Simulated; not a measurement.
# Charge state 0 of V_Zn in ZnO (P6_3mc), part 2 of 2

Wanted: the geometry of V_Zn at charge 0 in ZnO (P6_3mc), and the states that it brings. We take a cell of 72 host atoms with 1 Zn taken out.

Plane-wave PAW DFT, r2SCAN; relaxation and single points of a defect supercell.

So far: The structure; Geometry, r2SCAN.

**3. Levels and charges at this geometry**

Level of this step: plane-wave PAW DFT, r2SCAN; single point of a neutral defect supercell on the structure relaxed with r2SCAN; PAW set soft_1.

Defect states can disperse in a cell of this size, so the energy is taken again at a 2×2×2 shifted mesh, on the relaxed structure. This run also reports how far each state near the gap is spread, and the spin density at the nuclei.

The sampling is now a 2×2×2 shifted mesh.

File q0_M2.point/input.yaml:

```yaml
crystal:
  checkpoint: "../q0_M2.relax.run"
  host: checkpoint
basis:
  ecutwfc: 500
  xc_grid: 2
hamiltonian:
  xc: r2scan
  pseudopotentials: { kind: paw, paw: { folder: soft_1 } }
kpoints:
  mp_grid: { grid: [2, 2, 2], shift: [0.5, 0.5, 0.5] }
magnetization:
  spin_polarized: true
  initial_magnetization: 2
  spin_locking: { lock_magnetization: hard }
scf:
  occupations: { method: fermi_dirac, width: 0.01 }
  max_iter: 60
output:
  forces: true
  eigenvalues: true
  charged_corrections:
    epsilon: [5.3, 5.3, 5.34]
    static_epsilon: [10.07, 10.07, 10.93]
    defect_position: [0.444444, 0.555556, 0.500209]
  eigenstates: { localisation: true }
  populations: true
  efg: {}
  band_densities: [{ bands: [v1, v1] }, { bands: [c1, c1] }]
  write_density: true
  write_potential: true
  volumetric_format: npy
checkpoint:
  read: "../q0_M2.relax.run"
  write: "../q0_M2.point.run"
  compress: false
  write_wavefunctions: false
  write_every: 100000
```

The run is started by

```console
> dft run input.yaml --threads 4 --pin off --max-ram 15073MiB --backend cpu --events-out ev --progress --plain --runs-dir out
```

Numbers of over 12 decimals in the logs are rounded to 6 here.

The log of the run:

```text
[...]
crystal.checkpoint: the structure is that of <dir>, a `relax` run, at its step 5: its result, under r2scan at a charge of 0 e; 71 atoms read, 0 with a starting moment; crystal.structure_sha256 for this input is
[...]
Crystal: 71 atoms, lattice volume = 850.248 Å³
Basis set: ecut = 500 eV, 21561 PW (Γ), exchange–correlation on 144×144×160 points (8 copies of the dense FFT grid, shifted against one another)
Bands: 390, of which v1, the nominal top of the filled ones, is band 318 counted from 1 (317 counted from 0)
Symmetry: 1 space group operations
[...]
k-points: 4 of 8 (time reversal used)
[...]
Stability of the state it starts from, as read at its close in the collinear treatment: not read, because the mixer in use, unlike msr1, does not test its closes by its own steps (another_mixer); its run was given moments
Starting moments: Σ|m| = 2 μB on 71 of 71 sites; this step starts from the density that it was given
[...]
SCF iter  17: F=-136885.801917 eV  HF=-136885.801917 eV  |F-HF|=4.07e-10  |Δ(HF+E_count)|=   1.02e-9  Δρ=8.20e-7 (↑7.45e-7 ↓8.20e-7)  dr2=2.15e-8  dr2_τ=1.42e-10  dr2_m=1.89e-10  M=2.000 μB ∫|m|=2.430 μB  ethr=8.01e-12  ⟨swp⟩=6.4  Hψ=15617  notcnv=0
SCF 1 converged in 17 iterations: F = -136885.801917 eV  dr2 = 2.15e-8
[...]
this state was not tested for a lower state beside it, because the mixer in use, unlike msr1, does not test its closes by its own steps (another_mixer; see scf.mixing.algorithm and scf.lower_state_search)
SCF converged after 17 iterations
Magnetization: 2.0000 μB (319.0000 up, 317.0000 down)
Absolute magnetization: 2.4402 μB (∫|ρ↑−ρ↓|, with the PAW one-centre terms)
[...]
Per-site moments (μB) at R_I (Å): [(0.00384156, 0.811245), (0.00419865, 0.811448), (0.016583, 0.810296), [... 68 left out ...]
Free energy (F): -136885.801917 eV
[...]
Internal energy: -136885.801040 eV  (E = F + TS)
E sigma→0 (E₀):  -136885.801479 eV
Entropy (-TS):   -0.000877 eV (-0.012 meV/atom)
Fermi energy:    6.511596 (↑ 7.602715, ↓ 6.496058) eV
[...]
--- Forces (eV/Å), atoms counted from 1 ---
  atom   1  Zn     0.02698101    -0.00543920     0.00679992
  atom   2  Zn     0.01692946     0.01869572    -0.02377056
  [... 6 atoms left out ...]
  atom   9  Zn     0.02711098    -0.00341574    -0.00701585
  [... 1 atom left out ...]
  atom  11  O      0.03711041    -0.00156963    -0.01177154
  [... 1 atom left out ...]
  atom  13  Zn     0.07431711     0.04853575     0.00050413
  [... 19 atoms left out ...]
  atom  33  Zn    -0.00675022    -0.00676121     0.03916018
  [... 1 atom left out ...]
  atom  35  O     -0.00098326    -0.02090704    -0.01891089
  [... 1 atom left out ...]
  atom  37  Zn    -0.06817449     0.02672701    -0.00852589
  [... 1 atom left out ...]
  atom  39  O     -0.02299852    -0.01546658     0.04682142
  atom  40  Zn    -0.00810877     0.00574123     0.01842835
  [... 1 atom left out ...]
  atom  42  O      0.04359155     0.04134751    -0.00405937
  [... 1 atom left out ...]
  atom  44  Zn    -0.02406930    -0.06896408    -0.04380152
  [... 27 atoms left out ...]
  max |Σ_I F_I| component: 2.54e-2 eV/Å
--- PAW observables at the nuclei: V_zz in 10²¹ V/m², potentials from the cell's mean, atoms counted from 1 ---
  [... 16 lines on atoms farther from the defect left out ...]
  atom   9  Zn V_zz =    -2.605083   η = 0.0730   by run symmetry: allowed
            electrostatic potential = -3945.326083 V   contact ρ = 169866.334166 e/Å³   contact ρ_s (e/Å³): all electrons -0.428241, valence -0.396373
  [... 2 lines on atoms farther from the defect left out ...]
  atom  11  O  V_zz =    -1.278287   η = 0.7416   by run symmetry: allowed
[...]
atom  13  Zn V_zz =    +3.146386   η = 0.8605   by run symmetry: allowed
[...]
atom  33  Zn V_zz =    -2.256846   η = 0.0480   by run symmetry: allowed
[...]
atom  35  O  V_zz =    +1.446628   η = 0.7176   by run symmetry: allowed
[...]
atom  37  Zn V_zz =    +3.087220   η = 0.8632   by run symmetry: allowed
[...]
atom  39  O  V_zz =    -0.359705   η = 0.1133   by run symmetry: allowed
[...]
atom  40  Zn V_zz =    -2.449001   η = 0.0955   by run symmetry: allowed
[...]
atom  42  O  V_zz =    +1.156441   η = 0.8653   by run symmetry: allowed
[...]
atom  44  Zn V_zz =    +2.846603   η = 0.9725   by run symmetry: allowed
[...]
--- Band table (eV; the first three rows and the last of 8) ---
[...]
[... further k-points left out ...]
--- Löwdin populations: 71 sites ---
  site symbol       q [e]    m [muB]
     0     Zn     10.5167     0.0016
     1     Zn     10.5153     0.0017
  [... 6 atoms left out ...]
     8     Zn     10.4962     0.0103
  [... 1 atom left out ...]
    10      O      7.1804     0.2652
  [... 1 atom left out ...]
    12     Zn     10.4962     0.0094
  [... 19 atoms left out ...]
    32     Zn     10.4943     0.0111
  [... 1 atom left out ...]
    34      O      7.1668     0.2894
  [... 1 atom left out ...]
    36     Zn     10.4953     0.0100
  [... 1 atom left out ...]
    38      O      7.1838     0.2514
    39     Zn     10.4957     0.0105
  [... 1 atom left out ...]
    41      O      7.1742     0.2731
  [... 1 atom left out ...]
    43     Zn     10.4957     0.0096
  [... 27 atoms left out ...]
  spilling = 0.009077 (of n_electrons = 636.000000)
--- Band densities, each state counted as filled ---
  window                                       electrons  max residual (eV)  cut levels
  bands: [v1, v1]                    1.000000 + 1.000000             2.7e-4           0
  bands: [c1, c1]                    1.000000 + 1.000000             2.3e-4           0
```

Run time: 8.7 min. Hardware: 4 threads of Arm Neoverse V2, shared host; peak memory 8.1 GiB; 33 min of CPU time.

In the SCF lines HF is the Harris–Foulkes energy and dr2 the Hartree energy of the density residual, in eV; the loop may stop once dr2 is under the threshold and the program's other checks hold. Hψ counts applications of the Hamiltonian.

Under r2SCAN at a 2×2×2 shifted mesh the largest force component on this structure is 0.07 eV/Å.

From eigenstates.tsv, first k-point; energies on the run's zero. The participation number counts the atoms that a state is spread over, of 71; bands count from 0.

| spin | band | energy (eV) | occupation | participation | largest share on | share |
| --- | --- | --- | --- | --- | --- | --- |
| down | 311 | 6.176 | 1.00 | 52.5 | O35 | 0.05 |
| down | 312 | 6.198 | 1.00 | 54.0 | O11 | 0.04 |
| down | 313 | 6.229 | 1.00 | 41.3 | O42 | 0.07 |
| down | 314 | 6.272 | 1.00 | 45.0 | O42 | 0.08 |
| down | 315 | 6.348 | 1.00 | 30.4 | O11 | 0.12 |
| down | 316 | 6.389 | 1.00 | 32.3 | O11 | 0.11 |
| down | 317 | 6.539 | 0.01 | 9.7 | O39 | 0.28 |
| down | 318 | 6.644 | 0.00 | 10.1 | O35 | 0.24 |
| down | 319 | 9.340 | 0.00 | 69.6 | O54 | 0.02 |
| down | 320 | 10.170 | 0.00 | 58.7 | O62 | 0.02 |
| down | 321 | 10.278 | 0.00 | 57.6 | Zn34 | 0.03 |
| up | 313 | 6.126 | 1.00 | 46.3 | O35 | 0.05 |
| up | 314 | 6.138 | 1.00 | 54.1 | O42 | 0.04 |
| up | 315 | 6.149 | 1.00 | 54.8 | O39 | 0.04 |
| up | 316 | 6.178 | 1.00 | 56.9 | O11 | 0.04 |
| up | 317 | 6.301 | 1.00 | 61.9 | O11 | 0.03 |
| up | 318 | 6.366 | 1.00 | 59.7 | O39 | 0.03 |
| up | 319 | 9.303 | 0.00 | 69.7 | O54 | 0.02 |
| up | 320 | 10.137 | 0.00 | 58.7 | O62 | 0.02 |
| up | 321 | 10.236 | 0.00 | 57.6 | Zn34 | 0.03 |
| up | 322 | 10.480 | 0.00 | 66.7 | Zn1 | 0.02 |
| up | 323 | 11.067 | 0.00 | 56.3 | O31 | 0.02 |

Under r2SCAN at the first k-point of a 2×2×2 shifted mesh, the highest filled state is spin down, spread over 32 of 71 atoms, and the lowest empty one, 0.15 eV above it, is spin down, spread over 10 of 71 atoms.

Löwdin populations of the atoms near the centre, and their excess over far atoms of the same element, which can also hold differences between inequivalent host sites (the log counts sites from 0):

```
atom  distance from the centre (Å)  electrons  excess
 O42                          2.14      7.174  -0.130
 O39                          2.15      7.184  -0.120
 O35                          2.17      7.167  -0.137
 O11                          2.18      7.180  -0.123
Zn13                          3.16     10.496  -0.019
Zn40                          3.16     10.496  -0.019
Zn37                          3.17     10.495  -0.020
Zn44                          3.18     10.496  -0.019
```

The largest moments in the atoms' spheres: O35 0.24, O42 0.23, O11 0.22, O39 0.21, O58 0.09, O27 0.09 μB.

Contact couplings A = (2/3) μ0 ge μB gN μN ρs / (2S h), for each element's most abundant magnetic isotope:

```
atom  isotope  distance from the centre (Å)  contact spin density (e/Å³)  A (MHz)
 O35      17O                          2.17                        0.293    -13.1
 O39      17O                          2.15                        0.280    -12.6
 O42      17O                          2.14                        0.273    -12.3
Zn61     67Zn                          3.21                       -0.576    -12.0
 O11      17O                          2.18                        0.266    -12.0
Zn30     67Zn                          3.22                       -0.565    -11.7
Zn45     67Zn                          3.21                       -0.554    -11.5
Zn14     67Zn                          3.21                       -0.547    -11.4
Zn69     67Zn                          3.21                       -0.533    -11.1
 Zn6     67Zn                          3.22                       -0.517    -10.7
```

Spin density in the ac plane at fractional y = 0.556, through the centre, with atoms of Zn and O within 0.45 Å of it.

Ten even steps from '_' (0.00 e/Å³) to '@' (0.39 e/Å³), each cell a mean:
```
______________________________________________________
______________________________________________________
______________________________________________________
______________________________________________________
______________________________________________________
______________________--++..__________________________
______________________++@@::__________________________
______________________**@@::__________________________
______________________::::..__________________________
______________________________________________________
______________________________________________________
____..::________________________________..::__________
______..__________________________________..__________
______________________________________________________
______________________________________________________
______________________________________________________
______________________________________________________
______________________________________________________
________________________..____________________________
______________________..::..__________________________
______________________________________________________
______________________________________________________
______________________________________________________
______________________________________________________
```
Columns run along a (9.7 Å), rows up along c (10.4 Å). Atoms in or near the plane, at fractional coordinates: Zn at (0.11, 0.00), O at (0.11, 0.19), Zn at (0.11, 0.50), O at (0.11, 0.69), Zn at (0.44, 0.00), O at (0.44, 0.19), O at (0.45, 0.71), Zn at (0.78, 0.00), O at (0.78, 0.19), Zn at (0.78, 0.50), O at (0.78, 0.69).

Valence density in the ac plane at fractional y = 0.556, through the centre, with atoms of Zn and O within 0.45 Å of it. It is the smooth field of the valence electrons, not physical close to the nuclei.

Ten steps, logarithmic in the rise over the least value, from '0' (0 e/Å³) to '9' (28 e/Å³), each cell a mean:
```
137852111138862111137852111
112321111113321111112321111
000000011000100011000000011
000000000000000000000000000
000000000011110010000000010
123321111124432111112321111
135642111236653111135642111
146652100135652100146653100
124431000013321000124431000
012221000000000000012211000
024541000000000000125531000
148972100000000000148962111
137862110000000001147852111
112321110000000011113321111
000000000000000000000000011
000000000000000000000000000
000000011000000010000000011
112321111112221111112321111
135642111135642111135642111
146652100146753100146752100
124431000124532000124431000
012221000012221000012221000
124531000024431000124531000
148962100148962100148962101
```
Columns run along a (9.7 Å), rows up along c (10.4 Å). Atoms in or near the plane, at fractional coordinates: Zn at (0.11, 0.00), O at (0.11, 0.19), Zn at (0.11, 0.50), O at (0.11, 0.69), Zn at (0.44, 0.00), O at (0.44, 0.19), O at (0.45, 0.71), Zn at (0.78, 0.00), O at (0.78, 0.19), Zn at (0.78, 0.50), O at (0.78, 0.69).

Electrostatic potential energy in the ac plane at fractional y = 0.556, through the centre, with atoms of Zn and O within 0.45 Å of it. With pseudopotentials it is smooth inside the atoms' cores, unlike the true potential.

Ten even steps from '0' (-50 eV) to '9' (14 eV), each cell a mean:
```
840016999840016899840026899
975468999974468999975468999
998899999998899999998899999
999999999999999999999999999
999999988999999988999999988
898789878886579878898789878
973258888862248878873258888
962248999973358999962148999
986579999998799999986579999
988789999999999999988789999
863237999999999999862247999
830005899999999999730016899
841016999999999999840026999
975468999999999999975468999
999899999999999999999899999
999999999999999999999999999
999999888999999888999999888
898789877898889878898789877
873358888874358888873358888
962148999962148999962148999
986579999985469999986579999
988789999998789999988789999
863247999863247999863247999
830015899830015899730015899
```
Columns run along a (9.7 Å; values clipped at the 3rd and 97th percentile), rows up along c (10.4 Å). Atoms in or near the plane, at fractional coordinates: Zn at (0.11, 0.00), O at (0.11, 0.19), Zn at (0.11, 0.50), O at (0.11, 0.69), Zn at (0.44, 0.00), O at (0.44, 0.19), O at (0.45, 0.71), Zn at (0.78, 0.00), O at (0.78, 0.19), Zn at (0.78, 0.50), O at (0.78, 0.69).

From the caveats of place-levels on the r2SCAN run of this state at a 2×2×2 shifted mesh, each cut to its opening words:

- charge 0 (2 μB): flagged: stability check not made

**4. What came out**

```yaml
charge: 0
total_moment: 2.00 μB, locked in the input
energy_gained_in_the_first_finished_relaxation_of_this_state_as_set_up: 1.49 eV, from the randomly displaced start
largest_displacement_from_the_ideal_sites: 0.20 Å
atoms_nearest_to_the_centre: O 2.14, O 2.15, O 2.17, O 2.18, Zn 3.16, Zn 3.16, Zn 3.17, Zn 3.18, Zn 3.18, Zn 3.19, Zn 3.21, Zn 3.21, Zn 3.21, Zn 3.21 Å
highest_filled_state_at_the_first_k_point: spin down, spread over 32 of 71 atoms
lowest_empty_state_at_the_first_k_point: 0.15 eV above it, spin down, spread over 10 of 71 atoms
largest_moment_in_an_atom_s_sphere: 0.24 μB on O35; 2 others come within a tenth of that
largest_contact_hyperfine_coupling: -13.1 MHz (17O, O35)
```

In words: At charge 0 the cell relaxes by 1.49 eV from its start (a figure that depends in part on that start) in its first finished relaxation; after the last one (r2SCAN) atoms stand up to 0.20 Å from the ideal sites; at the first k-point the highest filled state is spread over 32 of 71 atoms and the lowest empty one lies 0.15 eV above it. place-levels (r2SCAN) holds charge 0 at 2 μB (lowest) and 0 μB (0.08 eV over the lowest), and puts (+1/0) at 0.00 eV (with band filling) and (0/−1) at 0.19 eV above the valence top, with a gap of 1.23 eV. The energy fell by 1.486 eV from the randomly displaced start; against the sites as typed, O11 ends farthest off, by 0.20 Å, once the mean shift is taken out. Limits: r2SCAN makes the gap too small and tends to spread out bound carriers.

[Logs are printed without paths, hosts, clocks, repeated set-up lines and the standing remarks that a program may print on its own settings, such as how far it seeks lower states.]

[Hosts, paths, dates, database ids (printed as entryN), source tags and the programs' standing remarks are cut or masked in the printed files.]

[A defect's name tells the site on which it was built; relaxed atoms can leave that site.]

[For some hosts the program warned that the k-mesh of the response run may be too coarse for force constants and the static dielectric constant; such warnings are not shown here.]
